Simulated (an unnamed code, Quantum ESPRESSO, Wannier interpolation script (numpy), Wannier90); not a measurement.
# BiSb: spin Hall conductivity from Wannier functions, part 2 of 3

How well does BiSb turn a charge current into a spin current?

Quantum ESPRESSO and Wannier90; PBE, plane waves, spinors with spin–orbit coupling; Wannier interpolation.

So far. Step 2 (SCF on spinors): The run, held to time reversal, converged; its Fermi energy lies at 9.41 eV on this program's zero.

## Step 7: Check of the interpolation

Level of this step: PBE plane-wave DFT on spinors with spin-orbit coupling, PseudoDojo norm-conserving fully relativistic potentials; Wannier interpolation (Wannier90).

Before any sum the model is held against the path.

w.win

```
(the same file with)
geninterp = true
```

Started as:

```bash
$ OMP_NUM_THREADS=1 postw90.x w > geninterp.out
```

The program printed:

```text
[excerpt: banners, tables of k-points and intermediate centres left out]
                                    SYSTEM
                                    ------
                              Lattice Vectors (Ang)
                    a_1     2.226296   1.285352   3.975150
                    a_2    -2.226296   1.285352   3.975150
                    a_3     0.000000  -2.570705   3.975150
                   Unit Cell Volume:      68.25112  (Ang^3)
                        Reciprocal-Space Vectors (Ang^-1)
                    b_1     1.411130   0.814716   0.526872
                    b_2    -1.411130   0.814716   0.526872
                    b_3     0.000000  -1.629433   0.526872
 *----------------------------------------------------------------------------*
 |   Site       Fractional Coordinate          Cartesian Coordinate (Ang)     |
 +----------------------------------------------------------------------------+
 | sb   1   0.76803   0.76803   0.76803   |    0.00000   0.00000   9.15912    |
 | bi   1   0.23197   0.23197   0.23197   |   -0.00000   0.00000   2.76632    |
 *----------------------------------------------------------------------------*
 *-------------------------------- POSTW90 -----------------------------------*
 |  Number of Wannier Functions               :                16             |
 |  Number of electrons per state             :                 1             |
 |  Scissor shift applied to conduction bands :             0.000             |
 |  Number of valence bands                   :       not defined             |
 |  Fermi energy (eV)                         :             0.000             |
 |  Output verbosity (1=low, 5=high)          :                 1             |
 |  Timing Level (1=low, 5=high)              :                 1             |
[... cut ...]
 *----------------------------------------------------------------------------*
 *----------------------------------------------------------------------------*
 *------------------------Generic Band Interpolation--------------------------*
 |  Compute Properties at given k-points      :                 T             |
 |  Calculate band gradients                  :                 F             |
 |  Write data into a single file             :                 T             |
 *----------------------------------------------------------------------------*
 *---------------------------------- K-MESH ----------------------------------*
 +----------------------------------------------------------------------------+
 |                    Distance to Nearest-Neighbour Shells                    |
 |                    ------------------------------------                    |
 |          Shell             Distance (Ang^-1)          Multiplicity         |
 |          -----             -----------------          ------------         |
 +----------------------------------------------------------------------------+
 | The b-vectors are chosen automatically                                     |
 | The following shells are used:                       1,  2                 |
 +----------------------------------------------------------------------------+
 |                        Shell   # Nearest-Neighbours                        |
 |                        -----   --------------------                        |
 |                          1               2                                 |
 |                          2               6                                 |
 +----------------------------------------------------------------------------+
 | Completeness relation is fully satisfied [Eq. (B1), PRB 56, 12847 (1997)]  |
 +----------------------------------------------------------------------------+
 |                  b_k Vectors (Ang^-1) and Weights (Ang^2)                  |
 |                  ----------------------------------------                  |
 |            No.         b_k(x)      b_k(y)      b_k(z)        w_b           |
 |            ---        --------------------------------     --------        |
 +----------------------------------------------------------------------------+
 |                           b_k Directions (Ang^-1)                          |
 |                           -----------------------                          |
 |            No.           x           y           z                         |
 |            ---        --------------------------------                     |
 +----------------------------------------------------------------------------+
 Reading restart information from file w.chk :
 written on   at 20:47:47 ... done
 *---------------------------------------------------------------------------*
 |                      Generic Band Interpolation routines                  |
 *---------------------------------------------------------------------------*
 |                                All done.                                  |
 *---------------------------------------------------------------------------*
 *===========================================================================*
 *===========================================================================*
 All done: postw90 exiting
```

Wannier model against the run's bands. Electronic bands along the path, in eV, zero at the Fermi level; # counts the bands kept:

```
  point     #3     #4     #5     #6     #7     #8    #9   #10
      Γ  -1.07  -1.07  -0.79  -0.79   1.59   1.59  3.14  3.14
halfway  -0.74  -0.74  -0.65  -0.64   0.86   0.86  2.15  2.15
      T  -0.72  -0.72  -0.36  -0.36   0.34   0.34  1.20  1.20
halfway  -2.95  -2.50  -0.23  -0.14   0.41   0.69  3.29  3.72
     H2  -4.04  -3.87  -0.67  -0.62   0.84   0.89  4.91  5.06
halfway  -2.97  -2.77  -2.17  -2.15   2.31   2.40  3.25  3.66
     H0  -4.04  -3.87  -0.67  -0.62   0.84   0.88  4.91  5.06
halfway  -2.70  -2.22  -1.38  -1.29   0.49   0.56  2.70  3.13
      L  -1.44  -1.44  -0.29  -0.29  -0.04  -0.04  0.72  0.72
halfway  -1.21  -1.21  -0.78  -0.72   0.76   0.82  1.71  2.07
      Γ  -1.07  -1.07  -0.79  -0.79   1.59   1.59  3.14  3.14
```

The same for DFT:

```
point     #3     #4     #5     #6     #7     #8    #9   #10
    Γ  -1.07  -1.07  -0.79  -0.79   1.50   1.50  2.97  2.97
    T  -0.72  -0.72  -0.36  -0.36   0.34   0.34  1.20  1.20
   H2  -4.04  -3.87  -0.66  -0.61   0.85   0.89  4.50  4.72
   H0  -4.04  -3.87  -0.66  -0.61   0.85   0.89  4.50  4.72
    L  -1.44  -1.44  -0.29  -0.29  -0.04  -0.04  0.72  0.72
    Γ  -1.07  -1.07  -0.79  -0.79   1.50   1.50  2.97  2.97
```

This step gave:

```
miss along the path near the Fermi energy, r.m.s.  : 0.0187 eV
miss along the path near the Fermi energy, largest : 0.0832 eV
```

## Step 8: Berry-phase sums

The spin Berry curvature peaks sharply where spin–orbit coupling splits states near the Fermi energy, so the sum is repeated on finer meshes, and a temperature smooths the occupation step.

A script takes Wannier90's subspace and gauge as they are, with no iterations of its own, and reads the exact spin matrices. Pairs of states closer than 0.02 eV are damped in the spin and orbital sums (the key broadening serves the optics alone). Meshes are rounded to multiples of the Wannier mesh, and the results are averaged over the point group, which imposes its zeros and equalities. 

berry.in

```
seed = w
model = wannier90
reduce_mesh = true
fermi_energy = 9.41432
temperature = 300
threads = 2
electrons = 10
meshes = 28 28 28  56 56 56  84 84 84
outer_window = -3.31 16.26
frozen_window = -3.31 10.56
broadening = 0.2
plane = -0.5 -0.5 -0.0  1 0 0  0 1 0
plane_points = 61
node_window = 0.2
node_mesh = 14
```

Started as:

```bash
$ python berry.py berry.in
```

The program printed:

```text
Wannier interpolation of Berry-phase quantities

 bands 26, functions 16, k-points 64 (4 4 4), neighbours 8
 states in the outer window: 16 to 24; frozen: 10 to 14
 subspace: Omega_I = 27.2738 A^2 [...]; least singular value of the projections 5.69e-01; [...]; share on the trial orbitals 0.9919
 total spread 39.1594 A^2
   n      centre (A)                     spread (A^2)
   1    0.0000    0.0000    9.1688     1.5737
   2    0.0000    0.0000    9.1688     1.5737
   3    0.0000    0.0000    9.1679     2.6324
   4    0.0000    0.0000    9.1679     2.6324
   5    0.0000    0.0636    9.1124     2.6678
   6    0.0000    0.0636    9.1124     2.6678
[...]
sums are averaged over 12 operations of the point group (6 with time reversal)
 Fermi level of the model for 10 electrons at 300 K: 9.4173 eV (+3 meV from the typed one)
 model ready after 3 s

 anomalous Hall conductivity at the Fermi level (S/cm)
   mesh            T = 0: yz          zx          xy    |  T: yz          zx          xy       seconds   points summed
   28   28   28          0.0         0.0         0.0  |         0.0         0.0         0.0       6.4     21952
   56   56   56          0.0         0.0         0.0  |         0.0         0.0         0.0       5.3     18432
   84   84   84          0.0         0.0         0.0  |         0.0         0.0         0.0      16.3     57024
 mesh 28 28 28: spin Hall z:xy x:yz y:zx    1097.2     718.8     653.1; orbital    -337.0    -100.7     -74.7; Nernst   0.000   0.000   0.000
 mesh 56 56 56: spin Hall z:xy x:yz y:zx    1115.5     689.3     559.6; orbital    -325.2    -109.6    -111.6; Nernst   0.000   0.000   0.000
 mesh 84 84 84: spin Hall z:xy x:yz y:zx    1115.0     703.8     578.9; orbital    -327.3    -128.9    -103.0; Nernst   0.000   0.000   0.000
 largest part removed by the averaging on the shifted mesh 28 28 28 (noise of model and mesh): ahc 67, shc 52, ohc 17

 at the Fermi level, T = 300 K: states below 10.000, density of states 0.179 /eV a cell
[...]
plasma energies xx yy zz (eV):    1.224    1.224    1.157
[...]
spin Hall conductivity ((hbar/e) S/cm); rows current, columns field
   x       -59.1        0.0        0.0
             0.0       59.1      703.8
             0.0     -578.9        0.0
   y         0.0       59.1     -703.8
            59.1        0.0        0.0
           578.9        0.0        0.0
   z         0.0     1115.0        0.0
         -1115.0        0.0        0.0
             0.0        0.0        0.0
 orbital (atom-centred) Hall conductivity ((hbar/e) S/cm); rows current, columns field
   x        -7.0        0.0        0.0
             0.0        7.0     -128.9
             0.0      103.0        0.0
   y         0.0        7.0      128.9
             7.0        0.0        0.0
          -103.0        0.0        0.0
   z         0.0     -327.3        0.0
           327.3        0.0        0.0
             0.0        0.0        0.0
 Berry curvature dipole D_ab:   0.0000  -0.2474   0.0000   0.2474   0.0000   0.0000   0.0000   0.0000   0.0000

[...]
curvature map on 61 x 61 points: largest |Omega| x y z (A^2)       39.8       19.2       14.3

 touching points of neighbouring bands within 0.2 eV: 18 found (1 s; the search isn't exhaustive)
    k (fractional)              lower band  E-EF (eV)  Chern number
  -0.2756  -0.3521  -0.2756        9      -0.170 line or unresolved
  -0.3521  -0.2756  -0.2756        9      -0.170 line or unresolved
  -0.2756  -0.2756  -0.3521        9      -0.170 line or unresolved
   0.3953   0.2884   0.2884        9      -0.093 line or unresolved
   0.2884   0.3953   0.2884        9      -0.093 line or unresolved
   0.2884   0.2884   0.3953        9      -0.093 line or unresolved
  -0.4080  -0.2019  -0.2019        9      -0.091 line or unresolved
  -0.2019  -0.2019  -0.4080        9      -0.091 line or unresolved
  -0.2019  -0.4080  -0.2019        9      -0.091 line or unresolved
   0.0833   0.4312   0.0833       11       0.150 line or unresolved
   0.4312   0.0833   0.0833       11       0.150 line or unresolved
   0.0833   0.0833   0.4312       11       0.150 line or unresolved
  -0.0597  -0.0597  -0.4339       11       0.072 line or unresolved
  -0.4339  -0.0597  -0.0597       11       0.072 line or unresolved
  -0.0597  -0.4339  -0.0597       11       0.072 line or unresolved
   0.4931   0.0127   0.0127       11      -0.032 line or unresolved
   0.0127   0.0127   0.4931       11      -0.032 line or unresolved
   0.0127   0.4931   0.0127       11      -0.032 line or unresolved

 done after 33 s
```

Elapsed: 33 s, on 2 threads; peak memory 0.13 GiB.

The model follows the run's bands within 1.15 eV of the Fermi energy to 19 meV r.m.s. and 83 meV at worst, inside the 50 and 400 meV that were set as limits.

On the meshes from coarse to fine the spin Hall component z:xy at 300 K reads 1097, 1116 and 1115 (hbar/e) S/cm. The last step changes it by under 1 %, so at the Fermi energy the sum has settled for this model.

T = 300 K, mesh [84, 84, 84]; the frozen window ends at +1.1 eV, and values beyond are untested. Spin Hall conductivity against shift of the Fermi energy, zero at the neutral filling; values in (hbar/e) S/cm:

```
shift of the Fermi energy (eV)  z:xy  x:yz  y:zx
                         -1.50   418   352   122
                         -1.35   472   301   159
                         -1.20   648   258   122
                         -1.05   904   103  26.8
                         -0.95  1009  92.2  94.6
                         -0.80  1021  65.1   291
                         -0.65   874   151   396
                         -0.50   776   216   457
                         -0.35   738   312   457
                         -0.20   871   400   429
                         -0.05  1187   694   514
                          0.00  1115   704   579
                          0.05  1048   691   643
                          0.20   996   628   644
                          0.35   787   522   487
                          0.50   593   418   286
                          0.65   557   307  44.8
                          0.80   395   288   0.8
                          0.95   257   282   128
                          1.05   327   306   254
                          1.20   327   324   352
                          1.35   205   294   390
                          1.50  95.5   244   347
```

Sign(Ω) log10(1 + |Ω|/Å²), Ω along x of the filled states over k along [1.0, 0.0, 0.0] and k along [0.0, 1.0, 0.0].

Values, 12 rows by 16 columns, each cell a mean:
```
 0.00  0.00 -0.03 -0.04 -0.05 -0.13 -0.52 -1.07  1.10  0.57  0.13  0.05  0.03  0.01  0.00  0.00
 0.01  0.01 -0.01 -0.03 -0.06 -0.20 -0.52 -0.66  0.91  0.65  0.15  0.03  0.00 -0.01  0.00  0.01
 0.04  0.03  0.02  0.00 -0.07 -0.27 -0.44 -0.31  0.39  0.64  0.22  0.01 -0.03 -0.02  0.01  0.03
 0.06  0.07  0.08  0.10  0.03 -0.14 -0.19 -0.04  0.24  0.52  0.47  0.14  0.03  0.03  0.05  0.06
 0.29  0.33  0.39  0.36  0.22  0.04 -0.02  0.03  0.13  0.29  0.51  0.54  0.46  0.39  0.33  0.30
 1.00  0.79  0.53  0.30  0.09 -0.01 -0.02  0.01  0.05  0.11  0.20  0.30  0.43  0.68  1.08  1.00
-1.00 -1.08 -0.68 -0.43 -0.30 -0.20 -0.11 -0.05 -0.01  0.02  0.01 -0.09 -0.30 -0.53 -0.79 -1.00
-0.30 -0.33 -0.39 -0.46 -0.54 -0.51 -0.29 -0.13 -0.03  0.02 -0.04 -0.22 -0.36 -0.39 -0.33 -0.29
-0.06 -0.05 -0.03 -0.03 -0.14 -0.47 -0.52 -0.24  0.04  0.19  0.14 -0.03 -0.10 -0.08 -0.07 -0.06
-0.03 -0.01  0.02  0.03 -0.01 -0.22 -0.64 -0.39  0.31  0.44  0.27  0.07  0.00 -0.02 -0.03 -0.04
-0.01  0.00  0.01  0.00 -0.03 -0.15 -0.65 -0.91  0.66  0.52  0.20  0.06  0.03  0.01 -0.01 -0.01
 0.00  0.00 -0.01 -0.03 -0.05 -0.13 -0.57 -1.10  1.07  0.52  0.13  0.05  0.04  0.03  0.00  0.00
```
Columns: k along [1.0, 0.0, 0.0] from -0.5 to 0.5; rows upwards: k along [0.0, 1.0, 0.0] from -0.5 to 0.5.

Touching points found near the Fermi energy:

```
     k1       k2       k3  lower band of the model  E - EF (eV)  Chern number (0: line or unresolved)
-0.2756  -0.3521  -0.2756                        9        -0.17                                     0
-0.3521  -0.2756  -0.2756                        9        -0.17                                     0
-0.2756  -0.2756  -0.3521                        9        -0.17                                     0
 0.3953   0.2884   0.2884                        9       -0.093                                     0
 0.2884   0.3953   0.2884                        9       -0.093                                     0
 0.2884   0.2884   0.3953                        9       -0.093                                     0
 -0.408  -0.2019  -0.2019                        9       -0.091                                     0
-0.2019  -0.2019   -0.408                        9       -0.091                                     0
-0.2019   -0.408  -0.2019                        9       -0.091                                     0
 0.0833   0.4312   0.0833                       11         0.15                                     0
 0.4312   0.0833   0.0833                       11         0.15                                     0
 0.0833   0.0833   0.4312                       11         0.15                                     0
-0.0597  -0.0597  -0.4339                       11        0.072                                     0
-0.4339  -0.0597  -0.0597                       11        0.072                                     0
-0.0597  -0.4339  -0.0597                       11        0.072                                     0
 0.4931   0.0127   0.0127                       11       -0.032                                     0
 0.0127   0.0127   0.4931                       11       -0.032                                     0
 0.0127   0.4931   0.0127                       11       -0.032                                     0
```

Lorentzian half width 0.2 eV; sound only where both levels lie in the frozen window. The interband conductivity by photon energy:

```
photon energy (eV)  Re xx = Re yy (S/cm)  Re zz (S/cm)
             0.000                  2777          1439
             0.200                  3226          1648
             0.400                  4826          2192
             0.600                  6471          2923
             0.800                  8009          3878
             1.000                  9516          5100
             1.200                 10285          6426
             1.400                 10420          7881
             1.600                  9928          9328
             1.800                  8863         10063
             2.000                  7501          9526
             2.200                  6290          8405
             2.400                  5339          7264
             2.600                  4658          6342
             2.800                  4179          5637
             3.000                  3749          4960
             3.200                  3360          4327
             3.400                  3036          3787
             3.600                  2770          3338
             3.800                  2526          2941
             4.000                  2282          2584
             4.200                  2050          2257
             4.400                  1878          1996
             4.600                  1730          1788
             4.800                  1602          1614
             5.000                  1496          1466
             5.200                  1404          1332
             5.400                  1322          1206
             5.600                  1251          1085
             5.800                  1169           965
             6.000                  1042           842
```

[end of part 2 of 3]

[Logs and program files are shortened in this print: banners, set-up blocks, solver, clock and traceback lines can be left out without a mark of their own.]

[Logs are printed without paths, hosts, clocks, repeated set-up lines and the standing remarks that a program may print on its own settings, such as how far it seeks lower states.]

[Hosts, paths, dates, database ids (printed as entryN), source tags and the programs' standing remarks are cut or masked in the printed files.]

[Where a cell is said to come from a database of computed structures, the database is the Materials Project.]

[Lattice constants of own cells that a recipe calls measured were typed without a cited source.]

[This study's Quantum ESPRESSO runs used version 7.5.]
